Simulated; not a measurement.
# TlBr (Pm-3m): given cell or relaxed cell?

Aim: gaps of TlBr (Pm-3m) at the database cell and after a full relaxation.

Program: an electronic-structure code. Level of theory: PBE, HSE06 and G0W0, plane waves, PAW. Results are calculated unless marked as measured.

### 1. Set-up

Symmetry: Pm-3m, No. 221, cubic system. The conventional cell has a = 3.980 Å, b = 3.980 Å, c = 3.980 Å, α = 90.00°, β = 90.00°, γ = 90.00°. Nearest to Tl lie 8 Br at 3.45 Å. Br has 8 Tl at 3.45 Å nearest. Farther neighbours and most contacts between anions are not listed.

The cell and positions come from the Crystallography Open Database and are kept as given unless a step says otherwise. Spin-orbit coupling is left out unless a step names it.

### 2. PBE bands at the given cell

Levels along a band path, at the cheap level, show where the edges lie and whether the meshes to come will hold them.

This step: DFT, PBE, plane waves, PAW; PAW set soft_1.

File input.yaml:

```yaml
crystal:
  lattice:
    - [3.98, 0.0, 0.0]
    - [0.0, 3.98, 0.0]
    - [0.0, 0.0, 3.98]
  atoms:
    - { symbol: Tl, position: [0.0, 0.0, 0.0] }
    - { symbol: Br, position: [0.5, 0.5, 0.5] }
kpoints:
  mp_grid: { grid: [6, 6, 6] }
  band_path:
    path:
      - [[0.0, 0.0, 0.0], [0.0, 0.5, 0.0], [0.5, 0.5, 0.0], [0.0, 0.0, 0.0], [0.5, 0.5, 0.5], [0.0, 0.5, 0.0]]
      - [[0.5, 0.5, 0.5], [0.5, 0.5, 0.0]]
    npoints: 10
hamiltonian:
  xc: pbe
  pseudopotentials: { kind: paw, paw: { folder: soft_1 } }
scf:
  occupations: { method: fermi_dirac, width: 0.02 }
  n_extra_bands: 4
output:
  eigenvalues: true
```

Command:

```
> dft run input.yaml --threads 24 --pin off --max-ram 82944MiB --backend cuda --events-out ev --progress --plain --runs-dir out --devices 1 --max-vram 78GiB
```

Numbers of over 12 decimals in the logs are rounded to 6 here.

What it wrote:

```text
scf.n_extra_bands = 4 over 10 filled bands (N_el = 20.0): the run solves 14 bands
GPUs: using 1 of 1 available (devices: 1).
Engine: dft, aarch64-unknown-linux-gnu
Pseudopotentials: kind: paw
Pseudopotential: Tl, paw, valence charge 13, recommended cutoff 420 eV (normal), soft_1/Tl.paw
Pseudopotential: Br, paw, valence charge 7, recommended cutoff 420 eV (normal), soft_1/Br.paw
Functional definition: PBE
  parameter kappa = 0.804
  parameter beta = 0.066725
  exchange = pbe_x(kappa = kappa, mu = beta*pi^2/3)
  correlation = pbe_c(beta = beta)
device memory: the entry about to start is reckoned to put 0.7 GiB on a device that reports 181.8 GiB free (of which the cap on the GPU budget leaves the run 78.0 GiB)
GPU FFT provider: cuFFT
GPU libraries: cuBLAS 13.8.1, cuFFT 12.4.0, cuSOLVER 12.3.2
GPU matrix products: emulated (plane waves: as basis.precision tells), large ones in fixed point in workspaces of 1.00 GiB
Crystal: 2 atoms, lattice volume = 63.045 Å³
Basis set: ecut = 420 eV, 1237 PW (Γ)
Bands: 14, of which v1, the nominal top of the filled ones, is band 10 counted from 1 (9 counted from 0)
Symmetry: 48 space group operations
Space group: Pm-3m (ITA 221), of the structure as read, at distance tolerance 4.0e-5 Å
k-points: 20 of 216
Non-local potential: Tl, projectors of the file, l = 0: 2, l = 1: 2, l = 2: 2, l = 3: 1
Non-local potential: Br, projectors of the file, l = 0: 2, l = 1: 2, l = 2: 2
PAW form: soft (Blöchl's): semilocal exchange-correlation on the pseudo side does not see the compensation charge
PAW one-centre angular grid: Tl, 590 points (default); XC on 64 Gauss nodes
PAW one-centre angular grid: Br, 110 points (default); XC on 64 Gauss nodes
Initial density: superposition of atomic densities (chi_scale 0.1, normalization cell, long waves kept (reshape's long-wave potential 0.00 eV rms))
Initial wavefunctions: pseudopotential atomic-orbital guess
GPU buffer pool allocated for 19683 grid points (all kernels)
GPU transforms: local potential and band sums: pruned to the plane-wave sphere, on 27×27×27
Functional: x = pbe(κ = 0.804, μ = 0.219515), c = pbe(β = 0.066725)
SCF iter   1: F=—  HF=-14231.575271 eV  |F-HF|=—  |Δ(HF+E_count)|=         —  Δρ=3.01e-2  dr2=1.07e0  ethr=3.10e-3  ⟨swp⟩=6.7  Hψ=1584  notcnv=0
preconditioner: auto → Resta (q_TF=auto, 2.253 Å⁻¹)  ε∞=3.4  [insulator: Δε(μ)=1.374 eV  Ē_g=13.526 eV  σ=0.020 eV  W_gap=1.00  n_scr=18 (ndim 8)  ℏωp=20.9 eV  f_vac=0.000  D(μ)=0.00/eV (n_scr^D=0)  ε∞_Penn≈3.4]
SCF iter   2: F=—  HF=-14231.212460 eV  |F-HF|=—  |Δ(HF+E_count)|=   3.63e-1  Δρ=9.30e-3  dr2=9.54e-2  ethr=3.10e-3  ⟨swp⟩=3.3  Hψ=706  notcnv=0
SCF iter   3: F=—  HF=-14231.180260 eV  |F-HF|=—  |Δ(HF+E_count)|=   3.22e-2  Δρ=3.43e-3  dr2=7.26e-3  ethr=4.77e-4  ⟨swp⟩=3.0  Hψ=677  notcnv=0
SCF iter   4: F=—  HF=-14231.179321 eV  |F-HF|=—  |Δ(HF+E_count)|=   9.39e-4  Δρ=4.37e-4  dr2=1.67e-4  ethr=3.63e-5  ⟨swp⟩=2.9  Hψ=539  notcnv=0
SCF iter   5: F=—  HF=-14231.179431 eV  |F-HF|=—  |Δ(HF+E_count)|=   1.10e-4  Δρ=1.54e-4  dr2=1.10e-5  ethr=8.37e-7  ⟨swp⟩=2.0  Hψ=480  notcnv=0
SCF iter   6: F=—  HF=-14231.179442 eV  |F-HF|=—  |Δ(HF+E_count)|=   1.08e-5  Δρ=2.21e-5  dr2=2.88e-7  ethr=5.50e-8  ⟨swp⟩=2.0  Hψ=458  notcnv=0
SCF iter   7: F=-14231.179443 eV  HF=-14231.179443 eV  |F-HF|=8.90e-9  |Δ(HF+E_count)|=   7.17e-7  Δρ=3.23e-6  dr2=6.12e-9  ethr=5.00e-10  ⟨swp⟩=4.5  Hψ=1269  notcnv=0
SCF 1 converged in 7 iterations: F = -14231.179443 eV  dr2 = 6.12e-9
[...]
device memory: the entry about to start is reckoned to put 0.9 GiB on a device that reports 180.1 GiB free (of which the cap on the GPU budget leaves the run 78.0 GiB)
NSCF: frozen V_eff on 62 k-points, pencils in batches of 32, up to order 64
SCF converged after 7 iterations
Free energy (F): -14231.179443 eV
Harris-Foulkes:  -14231.179443 eV  (|F-HF|=8.90e-9)
Internal energy: -14231.179443 eV  (E = F + TS)
E sigma→0 (E₀):  -14231.179443 eV
Fermi energy:    6.179902 eV
--- Per-component energies (eV) ---
  E_band       = -39.584952
  E_kinetic    = 396.590534
  E_local      = -1134.763632  (includes V_loc(G=0)·N_el)
  E_nonlocal   = 367.484214
  E_hartree    = 403.326451
  E_xc         = -383.823008
  E_vxc        = -232.893535  (∫ρ·V_xc dr)
  E_paw        = -12497.043328  (= ΣΔE_a)
  E_vpaw       = -242.656392  (= ΣTr[D̂ρ^β])
  E_aug_tail   = -0.000044  (compensation charges beyond the density's cutoff)
  E_ewald      = -1382.950630
  E_smearing   = -0.000000  (= −TS)
  E_closure    = -0.000000  (closes the sum)
  Σ components = -14231.179443   (vs F -14231.179443, Δ=0.00e0)
--- Band table (eV; the first three rows and the last of 20) ---
  k-point 0: bands = [... 6 lower, 0.6001, 3.9456, 3.9456, 3.9456, 12.2608, 12.2608, 12.4815, 12.4815]
  k-point 1: bands = [... 6 lower, 0.3705, 4.0603, 4.0603, 4.1041, 10.4581, 12.1086, 12.1086, 12.4324]
  k-point 2: bands = [... 6 lower, -0.0738, 4.3091, 4.3091, 4.6573, 8.2976, 11.3778, 11.3778, 12.8938]
  k-point 19: bands = [... 6 lower, 2.4955, 3.3283, 3.3283, 3.3283, 7.3948, 7.3948, 7.3948, 18.0597]
```

Wall time 1.8 s (1 × NVIDIA GB200 (shared by 2 runs) with 24 threads of Arm Neoverse V2, shared host); peak memory 1 GiB; 1.8 s of CPU time.

Numbers from this step:

```yaml
filled_bands: 10
gap: 1.862 eV
valence_top_at: X
conduction_bottom_at: X
least_direct_gap: 1.862 eV
```

The gap is direct, at (0.000, 0.500, 0.000).

### 3. The relaxed cell

Cell and ions were relaxed with PBE; that run is not shown. It left this cell:

Symmetry: Pm-3m, No. 221, cubic system. The conventional cell has a = 4.053 Å, b = 4.053 Å, c = 4.053 Å, α = 90.00°, β = 90.00°, γ = 90.00°. Tl has 8 Br at 3.51 Å nearest. Br has 8 Tl at 3.51 Å nearest. Farther neighbours and most contacts between anions are not listed.

### 4. PBE at the relaxed cell

The cell differs from the one that the last finished run ended in (a 3.980 → 4.053 Å, b 3.980 → 4.053 Å, c 3.980 → 4.053 Å).

Changes to input.yaml since step 2:

```diff
@@ -2,5 +2,5 @@
   lattice:
-    - [3.98, 0.0, 0.0]
-    - [0.0, 3.98, 0.0]
-    - [0.0, 0.0, 3.98]
+    - [4.0528511122, 0.0, 0.0]
+    - [0.0, 4.0528511122, 0.0]
+    - [0.0, 0.0, 4.0528511122]
   atoms:
```

What it wrote:

```text
[...]
GPUs: using 1 of 1 available (devices: 1).
[...]
GPU FFT provider: cuFFT
GPU libraries: cuBLAS 13.8.1, cuFFT 12.4.0, cuSOLVER 12.3.2
[...]
Crystal: 2 atoms, lattice volume = 66.571 Å³
Basis set: ecut = 420 eV, 1309 PW (Γ)
Bands: 14, of which v1, the nominal top of the filled ones, is band 10 counted from 1 (9 counted from 0)
[... 1 set-up line as in the run before ...]
[...]
E sigma→0 (E₀):  -14231.192371 eV
Fermi energy:    5.528651 eV
[...]
--- Band table (eV; the first three rows and the last of 20) ---
  k-point 0: bands = [... 6 lower, 0.0079, 3.4578, 3.4578, 3.4578, 11.5780, 11.5780, 11.5780, 11.6867]
  k-point 1: bands = [... 6 lower, -0.1667, 3.5602, 3.5602, 3.5750, 9.6803, 11.2591, 11.2591, 11.8617]
  k-point 2: bands = [... 6 lower, -0.5179, 3.7813, 3.7813, 4.0349, 7.6118, 10.6239, 10.6239, 12.3389]
  k-point 19: bands = [... 6 lower, 1.7545, 2.8729, 2.8729, 2.8729, 6.8870, 6.8870, 6.8870, 17.0313]
[key lines of the parts left out:]
SCF converged after 7 iterations
Free energy (F): -14231.192371 eV
```

The job ended after 1.8 s (1 × NVIDIA GB200 (shared by 2 runs) with 24 threads; peak memory 1 GiB).

Numbers from this step:

- gap: 2.000 eV
- valence top at: X
- conduction bottom at: X
- least direct gap: 2.000 eV

The gap is direct, at (0.000, 0.500, 0.000).

### 5. HSE06 at the relaxed cell

The screened hybrid is the usual rung above semilocal functionals: a quarter of exact exchange, cut off beyond a few ångström.

This step: DFT, HSE06, plane waves, PAW; PAW set soft_1.

input.yaml, the sections that differ from step 4:

```yaml
kpoints:
  mp_grid: { grid: [4, 4, 4] }
  band_path:
    path: [[0.0, 0.0, 0.0], [0.0, 0.5, 0.0], [0.5, 0.5, 0.0], [0.5, 0.5, 0.5]]
    npoints: 1
hamiltonian:
  xc: hse06
  pseudopotentials: { kind: paw, paw: { folder: soft_1 } }
scf:
  occupations: { method: fixed }
  n_extra_bands: 4
# crystal, output: as in step 4
```

What it wrote:

```text
[...]
GPUs: using 1 of 1 available (devices: 1).
[...]
davidson cushion auto → on  (no smearing: the cushion is to keep the highest requested band from converging to the state above it; pin scf.eigensolver.cushion to override)
[...]
GPU FFT provider: cuFFT
GPU libraries: cuBLAS 13.8.1, cuFFT 12.4.0, cuSOLVER 12.3.2
[...]
Crystal: 2 atoms, lattice volume = 66.571 Å³
Basis set: ecut = 420 eV, 1309 PW (Γ)
[...]
Internal energy: -14236.441470 eV  (E = F + TS)
E sigma→0 (E₀):  -14236.441470 eV
Fermi energy:    4.017482 eV
[...]
--- Band table (eV; the first three rows and the last of 10) ---
  k-point 0: bands = [... 6 lower, -0.6547, 2.6773, 2.6773, 2.6773, 12.0055, 12.0055, 12.1329, 12.1329]
  k-point 1: bands = [... 6 lower, -1.1508, 2.8987, 2.8987, 3.1320, 8.9015, 11.4230, 11.4230, 12.4121]
  k-point 2: bands = [... 6 lower, -1.6178, 3.1425, 3.1425, 4.0175, 6.7312, 10.7317, 10.7317, 13.1118]
  k-point 9: bands = [... 6 lower, 1.2694, 2.0161, 2.0161, 2.0161, 7.0805, 7.0805, 7.0805, 17.6848]
[key lines of the parts left out:]
Free energy (F): -14236.441470 eV
```

The job ended after 4.1 s (1 × NVIDIA GB200 (shared by 2 runs) with 24 threads; peak memory 1.1 GiB).

Numbers from this step:

- gap: 2.714 eV
- valence top at: X
- conduction bottom at: X
- least direct gap: 2.714 eV

The gap stands +0.71 eV against PBE.

### 6. G0W0 at the relaxed cell

Now the one-shot GW correction: screening in the RPA, then the self-energy of the levels asked for. This step takes PAW set soft_1 files.

This step: G0W0 on PBE, plane waves, PAW; PAW set soft_1.

File input.yaml:

```yaml
crystal:
  lattice:
    - [4.0528511122, 0.0, 0.0]
    - [0.0, 4.0528511122, 0.0]
    - [0.0, 0.0, 4.0528511122]
  atoms:
    - { symbol: Tl, position: [0.0, 0.0, 0.0] }
    - { symbol: Br, position: [0.5, 0.5, 0.5] }
kpoints:
  mp_grid: { grid: [4, 4, 4] }
hamiltonian:
  xc: pbe
  pseudopotentials: { kind: paw, paw: { folder: soft_1 } }
scf:
  occupations: { method: fixed }
gw:
  n_empty_bands: 198
  ecut_chi: 120
  qp_bands: [v2, c2]
  qp_kpoints: band_edges
  screening: { model: contour_deformation }
```

What it wrote:

```text
GPUs: using 1 of 1 available (devices: 1).
[...]
GPU FFT provider: cuFFT
GPU libraries: cuBLAS 13.8.1, cuFFT 12.4.0, cuSOLVER 12.3.2
[...]
Crystal: 2 atoms, lattice volume = 66.571 Å³
Basis set: ecut = 420 eV, 1309 PW (Γ)
Bands: 14, of which v1, the nominal top of the filled ones, is band 10 counted from 1 (9 counted from 0)
[... 1 set-up line as in the run before ...]
[...]
k-points: 10 of 64
[...]
3    12      9.9097    -8.2235    -3.9547   -12.5460  0.7581    10.2794    10.2774  root
[...]
9     9      2.8826   -18.8108     3.0355   -14.8295  0.7141     1.9026     1.9368  root
     9    10      2.8826   -18.8108     3.0355   -14.8295  0.7141     1.9026     1.9368  root
     9    11      6.8867    -5.8800    -3.2876    -9.3422  0.8011     7.0618     7.0613  root
     9    12      6.8867    -5.8800    -3.2876    -9.3422  0.8011     7.0618     7.0613  root
[key lines of the parts left out:]
SCF converged after 7 iterations
Free energy (F): -14231.183222 eV
Fermi energy:    4.535874 eV
```

The job ended after 3.9 s (1 × NVIDIA GB200 (shared by 2 runs) with 24 threads; peak memory 1.2 GiB; 6.1 s of CPU time).

This step gave:

```yaml
bands_summed: 208
rpa_eps_infinity_on_this_mesh_eigenvalues: 5.977, 5.977, 5.977
plane_waves_in_the_screening_matrix: 203
g0w0_gap_on_the_mesh: 3.021 eV
k_of_the_valence_top: 0, 0, -0.5
k_of_the_conduction_bottom: 0, 0, -0.5
starting_gap_on_the_mesh: 1.994 eV
least_direct_g0w0_gap_on_the_computed_points: 3.021 eV
```

The gap on the mesh goes from 1.99 eV to 3.02 eV, a correction of +1.03 eV. Between the two edge states, bare exchange in place of the xc potential would open the gap by 5.86 eV, and correlation takes back 4.83 eV.

### 7. G0W0 at the given cell

input.yaml, the sections that differ from step 6:

```yaml
crystal:
  lattice:
    - [3.98, 0.0, 0.0]
    - [0.0, 3.98, 0.0]
    - [0.0, 0.0, 3.98]
  atoms:
    - { symbol: Tl, position: [0.0, 0.0, 0.0] }
    - { symbol: Br, position: [0.5, 0.5, 0.5] }
gw:
  n_empty_bands: 188
  ecut_chi: 120
  qp_bands: [v2, c2]
  qp_kpoints: band_edges
  screening: { model: contour_deformation }
# kpoints, hamiltonian, scf: as in step 6
```

What it wrote:

```text
GPUs: using 1 of 1 available (devices: 1).
[...]
GPU FFT provider: cuFFT
GPU libraries: cuBLAS 13.8.1, cuFFT 12.4.0, cuSOLVER 12.3.2
[...]
Crystal: 2 atoms, lattice volume = 63.045 Å³
Basis set: ecut = 420 eV, 1237 PW (Γ)
Bands: 14, of which v1, the nominal top of the filled ones, is band 10 counted from 1 (9 counted from 0)
[... 1 set-up line as in the run before ...]
[...]
k-points: 10 of 64
[...]
3    12     10.6990    -8.4421    -4.0436   -12.8337  0.7608    11.0510    11.0470  root
[...]
9     9      3.3394   -19.0122     3.0674   -15.0207  0.7163     2.3833     2.4153  root
     9    10      3.3394   -19.0122     3.0674   -15.0207  0.7163     2.3833     2.4153  root
     9    11      7.3945    -6.0888    -3.3143    -9.5470  0.8012     7.5389     7.5385  root
     9    12      7.3945    -6.0888    -3.3143    -9.5470  0.8012     7.5389     7.5385  root
[key lines of the parts left out:]
SCF converged after 7 iterations
Free energy (F): -14231.168012 eV
Fermi energy:    5.256802 eV
```

Elapsed: 2.7 s, on 1 × NVIDIA GB200 (shared by 2 runs) with 24 threads; peak memory 1.2 GiB.

This step gave:

```yaml
bands_summed: 198
rpa_eps_infinity_on_this_mesh_eigenvalues: 6.580, 6.580, 6.580
plane_waves_in_the_screening_matrix: 179
g0w0_gap_on_the_mesh: 2.823 eV
k_of_the_valence_top: 0, 0, -0.5
k_of_the_conduction_bottom: 0, 0, -0.5
starting_gap_on_the_mesh: 1.855 eV
least_direct_g0w0_gap_on_the_computed_points: 2.823 eV
```

The gap on the mesh goes from 1.86 eV to 2.82 eV, a correction of +0.97 eV. Between the two edge states, bare exchange in place of the xc potential would open the gap by 5.75 eV, and correlation takes back 4.78 eV.

### 8. Together

G0W0 rows are gaps on the mesh, lowered by the amount that the mesh misses the start's edges, a rough step that assumes the same correction there.

| level | given cell (eV) | relaxed cell (eV) | change (eV) |
| --- | --- | --- | --- |
| PBE | 1.86 | 2.00 | +0.14 |
| HSE06 | - | 2.71 | - |
| G0W0@PBE | 2.82 | 3.02 | +0.20 |

### 9. Outcome

| Property | Result |
| --- | --- |
| volume change | +5.6 % |
| PBE, given cell | 1.86 eV |
| PBE, relaxed cell | 2.00 eV |
| HSE06, relaxed cell | 2.71 eV |
| G0W0@PBE, relaxed cell | 3.02 eV |
| G0W0@PBE, given cell | 2.82 eV |
| known limits | not at the basis limit; no spin-orbit coupling; coarse k mesh |

Relaxation changes the volume by +5.6 % and the gap by +0.14 eV (PBE) and +0.20 eV (G0W0@PBE). Bands and cutoff are finite, so the gap is not at the basis limit. The miss can reach some tenths of an eV and take either sign; the mesh is an error of its own. The 4×4×4 mesh is coarse for this cell (its supercell is 16 Å along the shortest edge). The RPA ε∞ on it, from the PBE start, is 6.58; such meshes misread the long-range screening, most where the gap is narrow. Where an edge is built on 6p states of lead, bismuth or thallium, scalar-relativistic gaps usually stand too wide, by a few tenths to over one eV. The many-body steps are scalar-relativistic: spin-orbit coupling is not in them.

[Paths, hosts, dates, memory and timing lines, banners, echoed tables and standing remarks are left out of the program output.]

[Logs are printed without paths, hosts, clocks, repeated set-up lines and the standing remarks that a program may print on its own settings, such as how far it seeks lower states.]

[Runs of the session that timed out or met a known fault of the program may be left out.]

[Cells called generated may have been cut or substituted from an entry of the Crystallography Open Database or the Materials Project.]

[Hosts, paths, dates, database ids (printed as entryN), source tags and the programs' standing remarks are cut or masked in the printed files.]
